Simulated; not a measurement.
**k-point convergence of GW for GaCuSe2 (I-42d)**

How dense a mesh does GW need for GaCuSe2 (I-42d), and how does the time grow?

Method: G0W0 on PBE, plane waves, PAW; PAW set soft_1.

In doubt: one-shot GW on d or f shells is unsure, so the values of those runs are not to be relied on.

## 1. The starting structure

The structure is tetragonal, space group I-42d (No. 122). Conventional cell: a = 5.619 Å, b = 5.619 Å, c = 11.026 Å, α = 90.00°, β = 90.00°, γ = 90.00°. Ga has 4 Se at 2.42 Å nearest. Cu has 4 Se at 2.42 Å nearest. Nearest to Se lie 2 Ga at 2.42 Å and 2 Cu at 2.42 Å. Farther neighbours and most contacts between anions are not listed.

The cell and positions come from the Crystallography Open Database and are kept as given unless a step says otherwise.

## 2. The 2×2×2 mesh

G0W0 replaces the xc potential by the self-energy, built once from these orbitals. Only a window of levels is corrected, while the sums run over the empty bands that the input names. This step takes PAW set soft_1 files.

File input.yaml:

```yaml
crystal:
  lattice:
    - [-2.80955, 2.80955, 5.513]
    - [2.80955, -2.80955, 5.513]
    - [2.80955, 2.80955, -5.513]
  atoms:
    - { symbol: Ga, position: [0.5, 0.5, 0.0] }
    - { symbol: Ga, position: [0.25, 0.75, 0.5] }
    - { symbol: Cu, position: [0.0, 0.0, 0.0] }
    - { symbol: Cu, position: [0.75, 0.25, 0.5] }
    - { symbol: Se, position: [0.375, 0.37562, 0.50062] }
    - { symbol: Se, position: [0.62438, 0.125, 0.99938] }
    - { symbol: Se, position: [0.875, 0.87438, 0.49938] }
    - { symbol: Se, position: [0.12562, 0.625, 0.00062] }
kpoints:
  mp_grid: { grid: [2, 2, 2] }
hamiltonian:
  xc: pbe
  pseudopotentials: { kind: paw, paw: { folder: soft_1 } }
scf:
  occupations: { method: fixed }
gw:
  n_empty_bands: 395
  ecut_chi: 100
  qp_bands: [v2, c2]
  qp_kpoints: band_edges
  screening: { model: contour_deformation }
```

On the command line:

```sh
dft run input.yaml --threads 2 --pin off --max-ram 92160MiB --backend cuda --events-out ev --progress --plain --runs-dir out --devices 1 --max-vram 13GiB
```

Numbers of over 12 decimals in the logs are rounded to 6 here.

The log of the run:

```text
GPUs: using 1 of 1 available (devices: 1).
Engine: dft, x86_64-unknown-linux-gnu
Pseudopotentials: kind: paw
Pseudopotential: Ga, paw, valence charge 13, recommended cutoff 420 eV (normal), soft_1/Ga.paw
Pseudopotential: Cu, paw, valence charge 19, recommended cutoff 420 eV (normal), soft_1/Cu.paw
Pseudopotential: Se, paw, valence charge 16, recommended cutoff 420 eV (normal), soft_1/Se.paw
Functional definition: PBE
  parameter kappa = 0.804
  parameter beta = 0.066725
  exchange = pbe_x(kappa = kappa, mu = beta*pi^2/3)
  correlation = pbe_c(beta = beta)
device memory: the entry about to start is reckoned to put 3.0 GiB on a device that reports 34.6 GiB free (of which the cap on the GPU budget leaves the run 13.0 GiB)
GPU FFT provider: cuFFT
GPU libraries: cuBLAS 13.8.2, cuFFT 12.4.0, cuSOLVER 12.3.4
Crystal: 8 atoms, lattice volume = 174.069 Å³
Basis set: ecut = 420 eV, 3451 PW (Γ)
Bands: 77, of which v1, the nominal top of the filled ones, is band 64 counted from 1 (63 counted from 0)
Symmetry: 8 space group operations
Space group: I-42d (ITA 122), of the structure as read, at distance tolerance 5.6e-5 Å
k-points: 4 of 8
Non-local potential: Ga, projectors of the file, l = 0: 2, l = 1: 2, l = 2: 3, l = 3: 1
Non-local potential: Cu, projectors of the file, l = 0: 3, l = 1: 2, l = 2: 3, l = 3: 1
Non-local potential: Se, projectors of the file, l = 0: 2, l = 1: 2, l = 2: 3, l = 3: 1
PAW form: soft (Blöchl's): semilocal exchange-correlation on the pseudo side does not see the compensation charge
PAW one-centre angular grid: Ga, 590 points (default); XC on 64 Gauss nodes
PAW one-centre angular grid: Cu, 590 points (default); XC on 64 Gauss nodes
PAW one-centre angular grid: Se, 590 points (default); XC on 64 Gauss nodes
Initial density: superposition of atomic densities (chi_scale 0.1, normalization cell, long waves kept (reshape's long-wave potential 0.00 eV rms))
Initial wavefunctions: pseudopotential atomic-orbital guess
GPU buffer pool allocated for 110592 grid points (all kernels)
GPU transforms: local potential and band sums: pruned to the plane-wave sphere, on 45×45×45
Functional: x = pbe(κ = 0.804, μ = 0.219515), c = pbe(β = 0.066725)
SCF iter   1: F=—  HF=-42697.351603 eV  |F-HF|=—  |Δ(HF+E_count)|=         —  Δρ=5.77e-2  dr2=4.13e0  ethr=3.10e-3  ⟨swp⟩=4.5  Hψ=868  notcnv=0  defer=39
preconditioner: auto → Resta (q_TF=auto, 2.592 Å⁻¹)  ε∞=4.4  [insulator: Δε(μ)=0.558 eV  Ē_g=12.879 eV  n_scr=60 (ndim 8)  ℏωp=23.9 eV  f_vac=0.054  ε∞_Penn≈4.4]
SCF iter   2: F=—  HF=-42696.651327 eV  |F-HF|=—  |Δ(HF+E_count)|=   7.00e-1  Δρ=5.09e-2  dr2=2.49e0  ethr=3.10e-3  ⟨swp⟩=2.8  Hψ=536  notcnv=0  defer=33
SCF iter   3: F=—  HF=-42696.499136 eV  |F-HF|=—  |Δ(HF+E_count)|=   1.52e-1  Δρ=2.84e-2  dr2=1.07e0  ethr=1.95e-3  ⟨swp⟩=2.0  Hψ=615  notcnv=0  defer=41
SCF iter   4: F=—  HF=-42696.261185 eV  |F-HF|=—  |Δ(HF+E_count)|=   2.38e-1  Δρ=9.18e-3  dr2=1.23e-1  ethr=8.40e-4  ⟨swp⟩=2.0  Hψ=407  notcnv=0  defer=41
SCF iter   5: F=—  HF=-42696.242665 eV  |F-HF|=—  |Δ(HF+E_count)|=   1.85e-2  Δρ=3.03e-3  dr2=1.31e-2  ethr=9.59e-5  ⟨swp⟩=2.0  Hψ=435  notcnv=0  defer=42
SCF iter   6: F=—  HF=-42696.244025 eV  |F-HF|=—  |Δ(HF+E_count)|=   1.36e-3  Δρ=9.12e-4  dr2=2.09e-3  ethr=1.03e-5  ⟨swp⟩=2.0  Hψ=433  notcnv=0  defer=44
SCF iter   7: F=—  HF=-42696.245489 eV  |F-HF|=—  |Δ(HF+E_count)|=   1.46e-3  Δρ=5.58e-4  dr2=6.40e-4  ethr=1.63e-6  ⟨swp⟩=2.0  Hψ=393  notcnv=0  defer=44
SCF iter   8: F=—  HF=-42696.245885 eV  |F-HF|=—  |Δ(HF+E_count)|=   3.96e-4  Δρ=1.65e-4  dr2=5.20e-5  ethr=5.00e-7  ⟨swp⟩=2.0  Hψ=507  notcnv=0  defer=44
SCF iter   9: F=—  HF=-42696.245906 eV  |F-HF|=—  |Δ(HF+E_count)|=   2.14e-5  Δρ=5.25e-5  dr2=3.90e-6  ethr=4.07e-8  ⟨swp⟩=2.0  Hψ=396  notcnv=0  defer=29
SCF iter  10: F=—  HF=-42696.245913 eV  |F-HF|=—  |Δ(HF+E_count)|=   6.56e-6  Δρ=1.97e-5  dr2=4.35e-7  ethr=3.05e-9  ⟨swp⟩=2.0  Hψ=525  notcnv=0  defer=29
SCF iter  11: F=—  HF=-42696.245914 eV  |F-HF|=—  |Δ(HF+E_count)|=   8.32e-7  Δρ=2.27e-5  dr2=5.80e-7  ethr=7.81e-11  ⟨swp⟩=9.5  Hψ=1391  notcnv=0
SCF iter  12: F=-42696.245913 eV  HF=-42696.245913 eV  |F-HF|=4.96e-8  |Δ(HF+E_count)|=   3.11e-8  Δρ=5.72e-6  dr2=4.43e-8  ethr=7.81e-11  ⟨swp⟩=1.8  Hψ=806  notcnv=0
SCF 1 converged in 12 iterations: F = -42696.245913 eV  dr2 = 4.43e-8
[...]
device memory: the entry about to start is reckoned to put 3.7 GiB on a device that reports 34.7 GiB free (of which the cap on the GPU budget leaves the run 13.0 GiB)
NSCF: frozen V_eff on 4 k-points
[...]
device memory: the entry about to start is reckoned to put 3.3 GiB on a device that reports 34.8 GiB free (of which the cap on the GPU budget leaves the run 13.0 GiB)
NSCF: frozen V_eff on 4 k-points
G₀W₀ screening: q 1/4
[... further progress lines ...]
device memory: the entry about to start is reckoned to put 1.3 GiB on a device that reports 34.6 GiB free (of which the cap on the GPU budget leaves the run 13.0 GiB)
NSCF: frozen V_eff on 1 k-points
device memory: the entry about to start is reckoned to put 1.3 GiB on a device that reports 35.6 GiB free (of which the cap on the GPU budget leaves the run 13.0 GiB)
NSCF: frozen V_eff on 1 k-points
device memory: the entry about to start is reckoned to put 1.3 GiB on a device that reports 41.8 GiB free (of which the cap on the GPU budget leaves the run 13.0 GiB)
NSCF: frozen V_eff on 1 k-points
SCF converged after 12 iterations
Free energy (F): -42696.245913 eV
Harris-Foulkes:  -42696.245913 eV  (|F-HF|=4.96e-8)
Internal energy: -42696.245913 eV  (E = F + TS)
E sigma→0 (E₀):  -42696.245913 eV
Fermi energy:    8.563885 eV
--- Per-component energies (eV) ---
  E_band       = -2651.971437
  E_kinetic    = 1190.245253
  E_local      = -25675.393623  (includes V_loc(G=0)·N_el)
  E_nonlocal   = 194.722216
  E_hartree    = 12679.929466
  E_xc         = -603.355434
  E_vxc        = -649.528608  (∫ρ·V_xc dr)
  E_paw        = -16146.288673  (= ΣΔE_a)
  E_vpaw       = -3071.846339  (= ΣTr[D̂ρ^β])
  E_aug_tail   = 0.000063  (compensation charges beyond the density's cutoff)
  E_ewald      = -14336.105182
  E_smearing   = -0.000000  (= −TS)
  E_closure    = 0.000000  (closes the sum)
  Σ components = -42696.245913   (vs F -42696.245913, Δ=0.00e0)
--- Band table (eV) ---
  k-point 0: bands = [... 60 lower, 7.0353, 8.4295, 8.4295, 8.5639, 8.7799, 10.4518, 10.8236, 12.5298, ... 9 higher]
  k-point 1: bands = [... 60 lower, 7.7404, 7.7404, 8.0593, 8.0593, 9.7342, 9.7342, 11.8671, 11.8671, ... 9 higher]
  k-point 2: bands = [... 60 lower, 7.2183, 7.3389, 7.4632, 8.0067, 10.7419, 11.1328, 11.7758, 12.6858, ... 9 higher]
  k-point 3: bands = [... 60 lower, 7.3284, 7.3284, 7.6486, 7.6486, 10.4251, 10.4251, 10.5063, 10.5063, ... 9 higher]
--- G₀W₀: contour deformation, 9 samples at zero and on the imaginary axis and 1 off it, 8 q-points, 395 empty bands' worth ---
  eigenvalues of the whole cell's RPA ε∞ on this k-mesh (on a slab, of 1 + 4πα/V) = 301.0492, 301.0492, 1125.6859; static W/v taken at q = 0 is 0.002154
  bands read: the sum over 459 bands ends inside a degenerate multiplet in 2 slots, whose members it reads at an even weight; the widest, k=1: bands 459 to 460 (counted from 1) at 1/2 each
  gw.qp_kpoints: band_edges: 4 of 4 stored k-points solved, in 1 pass; an edge of the gap read off the rows below is read off those points alone
    ik  band        ε_KS         Σx   Σc(E_QP)       V_xc       Z   E_QP_lin       E_QP  E_QP is
     0    63      8.4295   -31.5152     4.8425   -26.4043  0.6887     8.1583     8.1611  root
     0    64      8.5639   -32.0002     4.9747   -26.7546  0.6876     8.2901     8.2930  root
     0    65      8.7799   -10.6206    -4.0318   -14.8972  0.7465     9.0265     9.0247  root
     0    66     10.4518    -9.4867    -3.5508   -12.9206  0.7483    10.3354    10.3349  root
     1    63      8.0593   -33.1691     5.6492   -27.2196  0.6725     7.7552     7.7590  root
     1    64      8.0593   -33.1691     5.6492   -27.2196  0.6725     7.7552     7.7590  root
     1    65      9.7342   -11.4187    -3.7834   -15.3947  0.7415     9.9286     9.9268  root
     1    66      9.7342   -11.4187    -3.7834   -15.3947  0.7415     9.9286     9.9268  root
     2    63      7.4632   -36.7153     6.7886   -29.6609  0.6439     7.1935     7.1974  root
     2    64      8.0067   -33.3245     5.7263   -27.3098  0.6694     7.7144     7.7183  root
     2    65     10.7419   -12.1305    -3.9988   -16.3984  0.7326    11.0135    11.0111  root
     2    66     11.1328   -11.0455    -4.1694   -15.4392  0.7319    11.3590    11.3571  root
     3    63      7.6486   -35.3122     6.4105   -28.6109  0.6535     7.3534     7.3578  root
     3    64      7.6486   -35.3122     6.4105   -28.6109  0.6535     7.3534     7.3578  root
     3    65     10.4251   -13.5333    -3.2919   -16.9552  0.7340    10.5558    10.5551  root
     3    66     10.4251   -13.5333    -3.2919   -16.9552  0.7340    10.5558    10.5551  root
```

Wall time 14 s (1 × NVIDIA H100 80GB HBM3 (shared by 6 runs) with 2 threads of AMD EPYC 7R13 (Zen 3), shared host); peak memory 1.4 GiB; 13 s of CPU time.

This step gave:

```yaml
bands_summed: 459
rpa_eps_infinity_on_this_mesh_eigenvalues: 301.0, 301.0, 1126
plane_waves_in_the_screening_matrix: 405
q_points_in_the_mesh: 8
g0w0_gap_on_the_mesh: 0.7317 eV
k_of_the_valence_top: 0, 0, 0
k_of_the_conduction_bottom: 0, 0, 0
starting_gap_on_the_mesh: 0.2160 eV
z_at_the_valence_top: 0.6876
z_at_the_conduction_bottom: 0.7465
least_direct_g0w0_gap_on_the_computed_points: 0.7317 eV
```

The gap on the mesh goes from 0.22 eV to 0.73 eV, a correction of +0.52 eV. Between the two edge states, bare exchange in place of the xc potential would open the gap by 9.52 eV, and correlation takes back 9.01 eV.

## 3. The 4×4×4 mesh

A second mesh at equal bands and cutoff isolates the sampling error.

Changes to input.yaml since step 2:

```diff
@@ -15,3 +15,3 @@
 kpoints:
-  mp_grid: { grid: [2, 2, 2] }
+  mp_grid: { grid: [4, 4, 4] }
 hamiltonian:
```

The log of the run:

```text
GPUs: using 1 of 1 available (devices: 1).
[...]
GPU FFT provider: cuFFT
GPU libraries: cuBLAS 13.8.2, cuFFT 12.4.0, cuSOLVER 12.3.4
Crystal: 8 atoms, lattice volume = 174.069 Å³
Basis set: ecut = 420 eV, 3451 PW (Γ)
Bands: 77, of which v1, the nominal top of the filled ones, is band 64 counted from 1 (63 counted from 0)
Symmetry: 8 space group operations
[...]
k-points: 13 of 64 (time reversal used)
[...]
GPU buffer pool allocated for 110592 grid points (all kernels)
[...]
SCF iter   1: F=—  HF=-42697.620019 eV  |F-HF|=—  |Δ(HF+E_count)|=         —  Δρ=5.71e-2  dr2=4.13e0  ethr=3.10e-3  ⟨swp⟩=4.5  Hψ=2816  notcnv=0  defer=131
[...]
SCF iter  11: F=-42696.497043 eV  HF=-42696.497043 eV  |F-HF|=3.20e-9  |Δ(HF+E_count)|=   2.46e-7  Δρ=2.39e-6  dr2=7.70e-9  ethr=7.81e-11  ⟨swp⟩=9.2  Hψ=4028  notcnv=0
SCF 1 converged in 11 iterations: F = -42696.497043 eV  dr2 = 7.70e-9
[...]
0    63      8.4122   -31.2546     4.5445   -26.4129  0.6676     8.1008     8.1150  root
     0    64      8.5406   -31.6903     4.6451   -26.7508  0.6667     8.2323     8.2461  root
     0    65      8.7722   -11.1930    -3.4300   -14.8921  0.7271     9.0523     9.0413  root
     0    66     10.4455    -9.6136    -3.3067   -12.9033  0.7259    10.4286    10.4285  root
     1    63      7.9141   -33.9367     5.7697   -27.8557  0.6431     7.5862     7.6028  root
     1    64      8.2571   -31.5614     4.8009   -26.4489  0.6629     7.9293     7.9455  root
     1    65     10.2364   -12.5252    -3.4395   -16.2324  0.7114    10.5152    10.5041  root
     1    66     10.7663   -11.7510    -3.4888   -15.4295  0.7128    10.9612    10.9560  root
[...]
12    63      7.6311   -35.1890     6.2421   -28.6278  0.6346     7.2942     7.3119  root
    12    64      7.6311   -35.1890     6.2421   -28.6278  0.6346     7.2942     7.3119  root
    12    65     10.4165   -13.6609    -3.0825   -16.9469  0.7096    10.6260    10.6200  root
    12    66     10.4165   -13.6609    -3.0825   -16.9469  0.7096    10.6260    10.6200  root
[key lines of the parts left out:]
SCF converged after 11 iterations
Free energy (F): -42696.497043 eV
Fermi energy:    8.540614 eV
```

Wall time 51 s (1 × NVIDIA H100 80GB HBM3 (shared by 6 runs) with 2 threads); peak memory 2 GiB; 74 s of CPU time.

Numbers from this step:

```
bands summed                                 : 459
RPA ε∞ on this mesh (eigenvalues)            : 45.69, 45.69, 136.1
plane waves in the screening matrix          : 405
q-points in the mesh                         : 64
G0W0 gap on the mesh                         : 0.7952 eV
k of the valence top                         : 0, 0, 0
k of the conduction bottom                   : 0, 0, 0
starting gap on the mesh                     : 0.2316 eV
Z at the valence top                         : 0.6667
Z at the conduction bottom                   : 0.7271
least direct G0W0 gap on the computed points : 0.7952 eV
```

Against the run with 2×2×2 mesh, 395 empty bands, screening to 100 eV, PAW set soft_1 files, the gap moves by +0.06 eV.

## 4. The 6×6×6 mesh

Changes to input.yaml since step 3:

```diff
@@ -15,3 +15,3 @@
 kpoints:
-  mp_grid: { grid: [4, 4, 4] }
+  mp_grid: { grid: [6, 6, 6] }
 hamiltonian:
```

The log of the run:

```text
GPUs: using 1 of 1 available (devices: 1).
[...]
GPU FFT provider: cuFFT
GPU libraries: cuBLAS 13.8.2, cuFFT 12.4.0, cuSOLVER 12.3.4
Crystal: 8 atoms, lattice volume = 174.069 Å³
Basis set: ecut = 420 eV, 3451 PW (Γ)
Bands: 77, of which v1, the nominal top of the filled ones, is band 64 counted from 1 (63 counted from 0)
Symmetry: 8 space group operations
[...]
k-points: 30 of 216 (time reversal used)
[...]
28    66     10.5450   -12.7752    -3.3175   -16.3383  0.7162    10.8061    10.7905  root
    29    63      7.6284   -35.1589     6.2176   -28.6185  0.6382     7.2691     7.3056  root ?
    29    64      7.6284   -35.1589     6.2176   -28.6185  0.6382     7.2691     7.3056  root ?
    29    65     10.4157   -13.6722    -3.0451   -16.9425  0.7163    10.6553    10.6410  root
    29    66     10.4157   -13.6722    -3.0451   -16.9425  0.7163    10.6553    10.6410  root
[key lines of the parts left out:]
SCF converged after 11 iterations
Free energy (F): -42696.505767 eV
Fermi energy:    8.537897 eV
```

The job ended after 4.2 min (1 × NVIDIA H100 80GB HBM3 (shared by 6 runs) with 2 threads; peak memory 3.3 GiB).

Numbers from this step:

* bands summed: 459
* RPA ε∞ on this mesh (eigenvalues): 20.40, 20.40, 46.65
* plane waves in the screening matrix: 405
* G0W0 gap on the mesh: 0.8126 eV
* k of the valence top: 0, 0, 0
* k of the conduction bottom: 0, 0, 0
* starting gap on the mesh: 0.2338 eV
* least direct G0W0 gap on the computed points: 0.8126 eV

Against the run with 4×4×4 mesh, 395 empty bands, screening to 100 eV, PAW set soft_1 files, the gap moves by +0.017 eV.

## 5. The meshes together

Times are wall times on 1 × NVIDIA H100 80GB HBM3 (shared by 6 runs) with 2 threads of AMD EPYC 7R13 (Zen 3), shared host, good to a factor of about two.

| mesh | points | irreducible | start (eV) | G0W0 (eV) | shift (eV) | RPA ε∞ (mean) | time |
| --- | --- | --- | --- | --- | --- | --- | --- |
| 2×2×2 | 8 | 4 | 0.216 | 0.732 | +0.516 | 575.93 | 14 s |
| 4×4×4 | 64 | 13 | 0.232 | 0.795 | +0.564 | 75.82 | 51 s |
| 6×6×6 | 216 | 30 | 0.234 | 0.813 | +0.579 | 29.15 | 4.2 min |

## 6. What came out

```json
{
 "2×2×2": "0.732 eV (shift +0.516)",
 "4×4×4": "0.795 eV (shift +0.564)",
 "6×6×6": "0.813 eV (shift +0.579)",
 "settings": "PBE start, 395 empty bands, 100 eV"
}
```

**Reading.** The shift is +0.52 eV on 2×2×2 and +0.58 eV on 6×6×6; the last step moves it by +0.015 eV. The RPA ε∞ (mean) ranges from 29.15 to 575.93 and ends at 29.15; the coarsest mesh overstates it. From 8 to 216 points the time grows 18-fold. Bands and cutoff are modest here, so the values stand off the basis limit. The RPA ε∞ on this mesh reaches over 25; with a narrow direct gap a coarse mesh can overstate it, and the correction is then too small. A d shell, filled or nearly so, lies near the gap. One-shot GW converges very slowly in bands there, not always from below, and on a semilocal start the gap tends to come out low; starts rich in exact exchange can overshoot instead. The many-body steps are scalar-relativistic: spin-orbit coupling is not in them. The program marks a band-edge row as in doubt, so the gap is less sure than its digits.

[Paths, hosts, dates, memory and timing lines, banners, echoed tables and standing remarks are left out of the program output.]

[Logs are printed without paths, hosts, clocks, repeated set-up lines and the standing remarks that a program may print on its own settings, such as how far it seeks lower states.]

[Runs of the session that timed out or met a known fault of the program may be left out.]

[Cells called generated may have been cut or substituted from an entry of the Crystallography Open Database or the Materials Project.]

[Hosts, paths, dates, database ids (printed as entryN), source tags and the programs' standing remarks are cut or masked in the printed files.]
